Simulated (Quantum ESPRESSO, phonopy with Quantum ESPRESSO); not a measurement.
# GdAl (Pm-3m): linear response and finite displacements, part 2 of 4

Aim: phonons of GdAl (Pm-3m) by perturbation theory and by displaced supercells.

Quantum ESPRESSO 7.5; DFT PBEsol, scalar-relativistic, plane waves, PseudoDojo norm-conserving, 4f in core pseudopotentials.

So far. Step 2 (A probe with smearing): No gap opens on this mesh, so smearing is kept; the start stands at -2.4 GPa. Step 4 (Ground state): The cell stands at -0.066 GPa, close enough for phonons. The relaxed cell has a = 3.582 Å (conventional setting).

### Step 5. Linear response on the mesh

Linear response treats each wavevector in the unit cell, with no supercell; the 2×2×2 mesh fixes the range of the force constants to be had.

File ph.in:

```
phonons
 &inputph
    prefix='x',
    outdir='./tmp',
    fildyn='x.dyn',
    tr2_ph=1.0d-18,
    alpha_mix(1)=0.4,
    nmix_ph=8,
    ldisp=.true.,
    nq1=2,
    nq2=2,
    nq3=2,
 /
```

On the command line:

```bash
> OMP_NUM_THREADS=1 mpirun -n 4 ph.x -nk 4 -in ph.in > ph.out
```

Numbers of over 12 decimals in the logs are rounded to 6 here.

Output:

```text
[banners, grids, parts of the stress and lines that vanish by symmetry left out]
[banner, memory and clock lines left out]
Program PHONON v.7.5

     ./tmp/x.save/

     IMPORTANT: XC functional enforced from input :
     Exchange-correlation= PBESOL
                           (   1   4  10   8   0   0   0)
     Any further DFT definition will be discarded
     Please, verify this is what you really want

     G-vector sticks info

     Reading collected, re-writing distributed wavefunctions in ./tmp/

     Dynamical matrices for ( 2, 2, 2)  uniform grid of q-points
     (   4 q-points):
       N         xq(1)         xq(2)         xq(3)
       1   0.000000000   0.000000000   0.000000000
       2   0.000000000   0.000000000  -0.500000000
       3   0.000000000  -0.500000000  -0.500000000
       4  -0.500000000  -0.500000000  -0.500000000

     Number and degeneracy of irreps per q-point
       N         xq(1)         xq(2)         xq(3)   N irreps
       1   0.000000000   0.000000000   0.000000000       2
        3   3
       2   0.000000000   0.000000000  -0.500000000       4
        1   2   1   2
       3   0.000000000  -0.500000000  -0.500000000       4
        1   1   2   2
       4  -0.500000000  -0.500000000  -0.500000000       2
        3   3

     Calculation of q =    0.0000000   0.0000000   0.0000000

     phonons

     bravais-lattice index     =            0
     lattice parameter (alat)  =       6.7685  a.u.
     unit-cell volume          =     310.0809 (a.u.)^3
     number of atoms/cell      =            2
     number of atomic types    =            2
     kinetic-energy cut-off    =      44.0000  Ry
     charge density cut-off    =     176.0000  Ry
     convergence threshold     =      1.0E-18
     beta                      =       0.4000
     number of iterations used =            8
     Exchange-correlation= PBESOL
                           (   1   4  10   8   0   0   0)

     celldm(1)=    6.76849  celldm(2)=    0.00000  celldm(3)=    0.00000
     celldm(4)=    0.00000  celldm(5)=    0.00000  celldm(6)=    0.00000

     crystal axes: (cart. coord. in units of alat)
               a(1) = (  1.0000  0.0000  0.0000 )
               a(2) = (  0.0000  1.0000  0.0000 )
               a(3) = (  0.0000  0.0000  1.0000 )

     reciprocal axes: (cart. coord. in units 2 pi/alat)
               b(1) = (  1.0000  0.0000  0.0000 )
               b(2) = (  0.0000  1.0000  0.0000 )
               b(3) = (  0.0000  0.0000  1.0000 )

     Atoms inside the unit cell:

     Cartesian axes

     site n.  atom      mass           positions (alat units)
        1  Gd    157.2500   tau(    1) = (    0.00000    0.00000    0.00000  )
        2  Al     26.9815   tau(    2) = (    0.50000    0.50000    0.50000  )

     Computing dynamical matrix for
                    q = (   0.0000000   0.0000000   0.0000000 )

     49 Sym.Ops. (with q -> -q+G )

     G cutoff =  204.2379  (  12197 G-vectors)     FFT grid: ( 30, 30, 30)

     number of k points=    35  Marzari-Vanderbilt smearing, width (Ry)=  0.0200

     PseudoPot. # 1 for Gd read from file:
     ./pseudo/Gd.upf
     Pseudo is Norm-conserving + core correction, Zval = 11.0
     Using radial grid of 1776 points,  7 beta functions with:
                l(1) =   0
                l(2) =   0
                l(3) =   1
                l(4) =   1
                l(5) =   2
                l(6) =   2
                l(7) =   3

     PseudoPot. # 2 for Al read from file:
     ./pseudo/Al.upf
     Pseudo is Norm-conserving + core correction, Zval =  3.0
     Using radial grid of 1876 points,  6 beta functions with:
                l(1) =   0
                l(2) =   0
                l(3) =   1
                l(4) =   1
                l(5) =   2
                l(6) =   2

     Mode symmetry, O_h (m-3m)  point group:

     Atomic displacements:
     There are    2 irreducible representations

     Representation     1      3 modes -  To be done

     Representation     2      3 modes -  To be done

     Alpha used in Ewald sum =   1.8000

     Representation #   1 modes #   1   2   3

     Self-consistent Calculation
      thresh= 1.000E-02 alpha_mix =  0.400 |ddv_scf|^2 =  2.653E-08
      thresh= 1.629E-05 alpha_mix =  0.400 |ddv_scf|^2 =  1.567E-09
      thresh= 3.959E-06 alpha_mix =  0.400 |ddv_scf|^2 =  1.896E-10
      thresh= 1.377E-06 alpha_mix =  0.400 |ddv_scf|^2 =  1.196E-12
      thresh= 1.094E-07 alpha_mix =  0.400 |ddv_scf|^2 =  1.004E-13
      thresh= 3.169E-08 alpha_mix =  0.400 |ddv_scf|^2 =  1.193E-14
      thresh= 1.092E-08 alpha_mix =  0.400 |ddv_scf|^2 =  5.628E-17
      thresh= 7.502E-10 alpha_mix =  0.400 |ddv_scf|^2 =  2.432E-18
      thresh= 1.560E-10 alpha_mix =  0.400 |ddv_scf|^2 =  1.865E-20

     End of self-consistent calculation

     Convergence has been achieved

     Representation #   2 modes #   4   5   6

     Self-consistent Calculation
      thresh= 1.000E-02 alpha_mix =  0.400 |ddv_scf|^2 =  2.056E-06
      thresh= 1.434E-04 alpha_mix =  0.400 |ddv_scf|^2 =  7.462E-08
      thresh= 2.732E-05 alpha_mix =  0.400 |ddv_scf|^2 =  4.051E-09
      thresh= 6.365E-06 alpha_mix =  0.400 |ddv_scf|^2 =  7.211E-11
      thresh= 8.492E-07 alpha_mix =  0.400 |ddv_scf|^2 =  1.595E-12
[...]
End of self-consistent calculation

     Convergence has been achieved

     Number of q in the star =    1
     List of q in the star:
          1   0.000000000   0.000000000   0.000000000

     Diagonalizing the dynamical matrix

     q = (    0.000000000   0.000000000   0.000000000 )

 **************************************************************************
     freq (    1) =      -0.128824 [THz] =      -4.297105 [cm-1]
     freq (    2) =      -0.128824 [THz] =      -4.297105 [cm-1]
     freq (    3) =      -0.128824 [THz] =      -4.297105 [cm-1]
     freq (    4) =       6.678851 [THz] =     222.782501 [cm-1]
     freq (    5) =       6.678851 [THz] =     222.782501 [cm-1]
     freq (    6) =       6.678851 [THz] =     222.782501 [cm-1]
 **************************************************************************

     Mode symmetry, O_h (m-3m)  point group:

     freq (   1-   3) =         -4.3  [cm-1]   --> T_1u G_15  G_4- I
     freq (   4-   6) =        222.8  [cm-1]   --> T_1u G_15  G_4- I

     Calculation of q =    0.0000000   0.0000000  -0.5000000
     [... set-up and bands at k+q left out ...]

     Mode symmetry, D_4h(4/mmm) point group:

     Atomic displacements:
     There are    4 irreducible representations

     Representation     1      1 modes -  To be done

     Representation     2      2 modes -  To be done

     Representation     3      1 modes -  To be done

     Representation     4      2 modes -  To be done

     Message from routine init_vloc:
     Interpolation table for Vloc re-allocated

     Alpha used in Ewald sum =   1.8000

     Representation #   1 mode #   1

     Self-consistent Calculation

[...]
End of self-consistent calculation

     Convergence has been achieved

     Representation #   2 modes #   2   3

     Self-consistent Calculation

[...]
End of self-consistent calculation

     Convergence has been achieved

     Representation #   3 mode #   4

     Self-consistent Calculation

[...]
End of self-consistent calculation

     Convergence has been achieved

     Representation #   4 modes #   5   6

     Self-consistent Calculation

[...]
End of self-consistent calculation

     Convergence has been achieved

     Number of q in the star =    3
     List of q in the star:
          1   0.000000000   0.000000000  -0.500000000
          2   0.000000000  -0.500000000   0.000000000
          3  -0.500000000   0.000000000   0.000000000

     Diagonalizing the dynamical matrix

     q = (    0.000000000   0.000000000  -0.500000000 )

 **************************************************************************
     freq (    1) =       2.605275 [THz] =      86.902617 [cm-1]
     freq (    2) =       2.605275 [THz] =      86.902617 [cm-1]
     freq (    3) =       3.899377 [THz] =     130.069224 [cm-1]
     freq (    4) =       6.621782 [THz] =     220.878886 [cm-1]
     freq (    5) =       6.621782 [THz] =     220.878886 [cm-1]
     freq (    6) =       6.760608 [THz] =     225.509603 [cm-1]
 **************************************************************************

     Mode symmetry, D_4h(4/mmm) point group:

     freq (   1-   2) =         86.9  [cm-1]   --> E_u  X_5' M_5'
     freq (   3-   3) =        130.1  [cm-1]   --> A_2u X_4' M_4'
     freq (   4-   5) =        220.9  [cm-1]   --> E_g  X_5  M_5
     freq (   6-   6) =        225.5  [cm-1]   --> A_1g X_1  M_1

     Calculation of q =    0.0000000  -0.5000000  -0.5000000
     [... set-up and bands at k+q left out ...]

     Mode symmetry, D_4h(4/mmm) point group:

     Atomic displacements:
     There are    4 irreducible representations

     Representation     1      1 modes -  To be done

     Representation     2      1 modes -  To be done

     Representation     3      2 modes -  To be done

     Representation     4      2 modes -  To be done

     Alpha used in Ewald sum =   1.8000

     Representation #   1 mode #   1

     Self-consistent Calculation

[...]
End of self-consistent calculation

     Convergence has been achieved

     Representation #   2 mode #   2

     Self-consistent Calculation

[...]
End of self-consistent calculation

     Convergence has been achieved

     Representation #   3 modes #   3   4

     Self-consistent Calculation

[...]
End of self-consistent calculation

     Convergence has been achieved

     Representation #   4 modes #   5   6

     Self-consistent Calculation

[...]
End of self-consistent calculation

     Convergence has been achieved

     Number of q in the star =    3
     List of q in the star:
          1   0.000000000  -0.500000000  -0.500000000
          2  -0.500000000  -0.500000000   0.000000000
          3  -0.500000000   0.000000000  -0.500000000

     Diagonalizing the dynamical matrix

     q = (    0.000000000  -0.500000000  -0.500000000 )

 **************************************************************************
     freq (    1) =       0.809815 [THz] =      27.012527 [cm-1]
     freq (    2) =       0.809815 [THz] =      27.012527 [cm-1]
     freq (    3) =       2.072454 [THz] =      69.129629 [cm-1]
     freq (    4) =       7.130592 [THz] =     237.850935 [cm-1]
     freq (    5) =       7.774408 [THz] =     259.326340 [cm-1]
     freq (    6) =       7.774408 [THz] =     259.326340 [cm-1]
 **************************************************************************

     Mode symmetry, D_4h(4/mmm) point group:

     freq (   1-   2) =         27.0  [cm-1]   --> E_u  X_5' M_5'
     freq (   3-   3) =         69.1  [cm-1]   --> A_2u X_4' M_4'
     freq (   4-   4) =        237.9  [cm-1]   --> B_1u X_2' M_2'
     freq (   5-   6) =        259.3  [cm-1]   --> E_u  X_5' M_5'

     Calculation of q =   -0.5000000  -0.5000000  -0.5000000
     [... set-up and bands at k+q left out ...]

     Mode symmetry, O_h (m-3m)  point group:

     Atomic displacements:
     There are    2 irreducible representations

     Representation     1      3 modes -  To be done

     Representation     2      3 modes -  To be done

     Alpha used in Ewald sum =   1.8000

     Representation #   1 modes #   1   2   3

     Self-consistent Calculation

[...]
End of self-consistent calculation

     Convergence has been achieved

     Representation #   2 modes #   4   5   6

     Self-consistent Calculation

[...]
thresh= 1.124E-05 alpha_mix =  0.400 |ddv_scf|^2 =  3.516E-09

      thresh= 5.929E-06 alpha_mix =  0.400 |ddv_scf|^2 =  1.464E-11

      thresh= 3.826E-07 alpha_mix =  0.400 |ddv_scf|^2 =  4.838E-13

      thresh= 6.955E-08 alpha_mix =  0.400 |ddv_scf|^2 =  1.034E-13

      thresh= 3.215E-08 alpha_mix =  0.400 |ddv_scf|^2 =  2.578E-16

      thresh= 1.606E-09 alpha_mix =  0.400 |ddv_scf|^2 =  3.458E-18

      thresh= 1.860E-10 alpha_mix =  0.400 |ddv_scf|^2 =  4.850E-20

     End of self-consistent calculation

     Convergence has been achieved

     Number of q in the star =    1
     List of q in the star:
          1  -0.500000000  -0.500000000  -0.500000000

     Diagonalizing the dynamical matrix

     q = (   -0.500000000  -0.500000000  -0.500000000 )

 **************************************************************************
     freq (    1) =       3.777790 [THz] =     126.013513 [cm-1]
     freq (    2) =       3.777790 [THz] =     126.013513 [cm-1]
     freq (    3) =       3.777790 [THz] =     126.013513 [cm-1]
     freq (    4) =       7.712104 [THz] =     257.248087 [cm-1]
     freq (    5) =       7.712104 [THz] =     257.248087 [cm-1]
     freq (    6) =       7.712104 [THz] =     257.248087 [cm-1]
 **************************************************************************

     Mode symmetry, O_h (m-3m)  point group:

     freq (   1-   3) =        126.0  [cm-1]   --> T_1u G_15  G_4-
     freq (   4-   6) =        257.2  [cm-1]   --> T_2g G_25' G_5+


[key lines of the parts left out:]
the Fermi energy is    10.1263 ev
```

It took 2.9 min on 4 MPI ranks of Arm Neoverse V2, shared host; 12 min of CPU time.

Read from the output:

```
largest acoustic frequency at the zone centre before the sum rule  : -4.3 cm⁻¹
highest optical zone-centre mode (no LO-TO term)                   : 222.8 cm⁻¹
lowest optical zone-centre mode                                    : 222.8 cm⁻¹
lowest mode on the q mesh (acoustic ones at the zone centre apart) : 27.01 cm⁻¹
```

Frequencies (cm⁻¹) at each irreducible wavevector; negative means imaginary. Frequencies by wavevector:

```
 q (fractions)  star  mode 1  mode 2  mode 3  mode 4  mode 5  mode 6
         0 0 0     1    -4.3    -4.3    -4.3   222.8   222.8   222.8
      0 0 -0.5     3    86.9    86.9   130.1   220.9   220.9   225.5
   0 -0.5 -0.5     3   27.01   27.01   69.13   237.8   259.3   259.3
-0.5 -0.5 -0.5     1     126     126     126   257.2   257.2   257.2
```

The acoustic modes at Γ come out as far as 4.3 cm⁻¹ from zero, where they should vanish, a small numerical error.

### Step 6. Fourier transform to real space

The dynamical matrices of the mesh are Fourier-transformed to force constants in real space.

File q2r.in:

```
 &input
    fildyn='x.dyn',
    zasr='crystal',
    flfrc='x.fc',
 /
```

On the command line:

```bash
> q2r.x < q2r.in > q2r.out
```

Output:

```text
[banners, grids, parts of the stress and lines that vanish by symmetry left out]
[banner, memory and clock lines left out]
Program Q2R v.7.5

  reading grid info from file x.dyn0

  reading force constants from file x.dyn1
  Dielectric Tensor not found
  nqs=            1
 q=   0.00000000  0.00000000  0.00000000
  reading force constants from file x.dyn2
  nqs=            3
 q=   0.00000000  0.00000000 -0.50000000
[...]
reading force constants from file x.dyn3
  nqs=            3
[...]
q=  -0.50000000  0.00000000 -0.50000000
  reading force constants from file x.dyn4
  nqs=            1
 q=  -0.50000000 -0.50000000 -0.50000000

      q-space grid ok, #points =    8

      fft-check success (sum of imaginary terms < 10^-12)
```

Wall time 0.47 s (1 thread).

### Step 7. Dispersion

From the force constants any wavevector is cheap; points of the mesh come back as solved, but for the sum rule and, in polar crystals, the LO-TO term at Γ; the rest is interpolation.

File matdyn.in:

```
 &input
    asr='crystal',
    flfrc='x.fc',
    flfrq='x.freq',
    flvec='x.modes',
    q_in_band_form=.true.,
    q_in_cryst_coord=.true.,
 /
8
  0.0000000   0.0000000   0.0000000  12  ! GAMMA
  0.0000000   0.5000000   0.0000000  12  ! X
  0.5000000   0.5000000   0.0000000  12  ! M
  0.0000000   0.0000000   0.0000000  12  ! GAMMA
  0.5000000   0.5000000   0.5000000  12  ! R
  0.0000000   0.5000000   0.0000000   1  ! X
  0.5000000   0.5000000   0.5000000  12  ! R
  0.5000000   0.5000000   0.0000000   1  ! M
```

On the command line:

```bash
> matdyn.x -in matdyn.in > matdyn.out
```

Output:

```text
[banner, memory and clock lines left out]
Program MATDYN v.7.5

 mass for atomic type   1 not given; uses mass from file x.fc
 mass for atomic type   2 not given; uses mass from file x.fc
 Norm of the difference between old and new effective charges:    0.000000

 Norm of the difference between old and new force-constants:   0.000125904

     Message from routine matdyn:
     Z* not found in file x.fc, TO-LO splitting at q=0 will be absent!
     Message from routine matdyn:
     Z* not found in file x.fc, TO-LO splitting at q=0 will be absent!

Note: The following floating-point exceptions are signalling: IEEE_UNDERFLOW_FLAG
```

It took 0.47 s on 1 thread.

This step gave:

* lowest frequency on the path: 0 cm⁻¹
* mean frequency: 158.2 cm⁻¹
* Debye temperature (second moment): 331 K
* logarithmic mean frequency: 132.5 cm⁻¹

Matdyn.x, sum rule crystal. The phonon branches at the labelled points (cm⁻¹):

```csv
point,branch 1,branch 2,branch 3,branch 4,branch 5,branch 6
Γ,0,0,0,223,223,223
halfway,61,61,90,222,222,225
X,87,87,130,221,221,226
halfway,60,78,86,230,244,244
M,27,27,69,238,259,259
halfway,31,71,106,222,226,244
Γ,0,0,0,223,223,223
halfway,77,77,86,237,240,240
R,126,126,126,257,257,257
halfway,58,90,106,236,250,253
X,87,87,130,221,221,226
jump to R,126,126,126,257,257,257
halfway,91,91,102,248,258,258
M,27,27,69,238,259,259
```

The phonon branches as a text plot (rows in cm⁻¹):

```
    254 |            *******              ************    *******
    243 |          **     ****          ***       ** **      ****
    232 |        ************ **     ****           ****
    221 |**********          ******** **               ***
    211 |                     *      *
    200 |
    189 |
    178 |
    167 |
    157 |
    146 |
    135 |       *                                        *
    124 |     ** *                          ******      * **
    113 |         *                        ***  ****   *   **
    103 |    *              **        *   *      ** ***     **
     92 |   *   *  *       *  *      * * * *      ********   **
     81 |     ** ****                   ***            **
     70 |    *     *********** *    *              *          ***
     59 |  **        *        *        *            * *
     49 |           **   *     **     *              *
     38 | **          * *          * *                         *
     27 | *            ******** **  *                           *
     16 |*                     *** *
      5 |                        **
         Γ      X      M          Γ            R        X|R     M
```

Lowest modes at the softest wavevector of the mesh; phase exp(i q.(R + tau)). Modes at q = (0.500, 0.500, 0.000), with each element's share of the kinetic energy:

```
mode  frequency (cm⁻¹)  Gd %  Al %
   1              27.0    76    24
   2              27.0    76    24
   3              69.1   100     0
   4             237.9     0   100
   5             259.3    24    76
   6             259.3    24    76
```

Displacements in mode 2 (27.0 cm⁻¹), the largest set to 1, in the home cell:
```
Gd1 0.73 0.00 0.00
Al2 0.00 1.00 0.00
```

Displacements in mode 3 (69.1 cm⁻¹), the largest set to 1, in the home cell:
```
Gd1 0.00 0.00 1.00
Al2 0.00 0.00 0.00
```

Force constants by pair (phonopy on the run's constants); pairs near half the supercell's span include their periodic images. Pair force constants, by row:

```csv
atom,neighbour,distance (Å),third of the trace (eV/Å²),along the pair's line (eV/Å²)
Gd1,itself,0,6.786,–
Gd1,Al,3.102,-0.5251,-2.236
Gd1,Gd,3.582,-0.7841,-2.862
Gd1,Gd,5.065,-0.0315,0.1046
Gd1,Gd,6.204,-0.1386,-0.1386
Al2,itself,0,5.154,–
Al2,Gd,3.102,-0.5251,-2.236
Al2,Al,3.582,-0.3377,-0.2798
Al2,Al,5.065,0.0766,0.0135
Al2,Al,6.204,-0.1696,-0.1696
```

Harmonic mean-square displacement, third of the trace. Mean-square displacements:

| T (K) | Gd1 U_eq (Å²) | Al2 U_eq (Å²) |
| --- | --- | --- |
| 0 | 0.00143 | 0.00339 |
| 100 | 0.00356 | 0.00555 |
| 300 | 0.01004 | 0.01327 |
| 600 | 0.01995 | 0.02581 |

Mode patterns, pair constants, displacements and means over the zone were worked out by phonopy from the force constants of q2r.x.

All branches are real along the path.

(Continued in part 3 of 4.)

[Host names and launcher messages were left out of these logs when they were recorded.]

[Logs are printed without paths, hosts, clocks, repeated set-up lines and the standing remarks that a program may print on its own settings, such as how far it seeks lower states.]

[Hosts, paths, dates, database ids (printed as entryN), source tags and the programs' standing remarks are cut or masked in the printed files.]
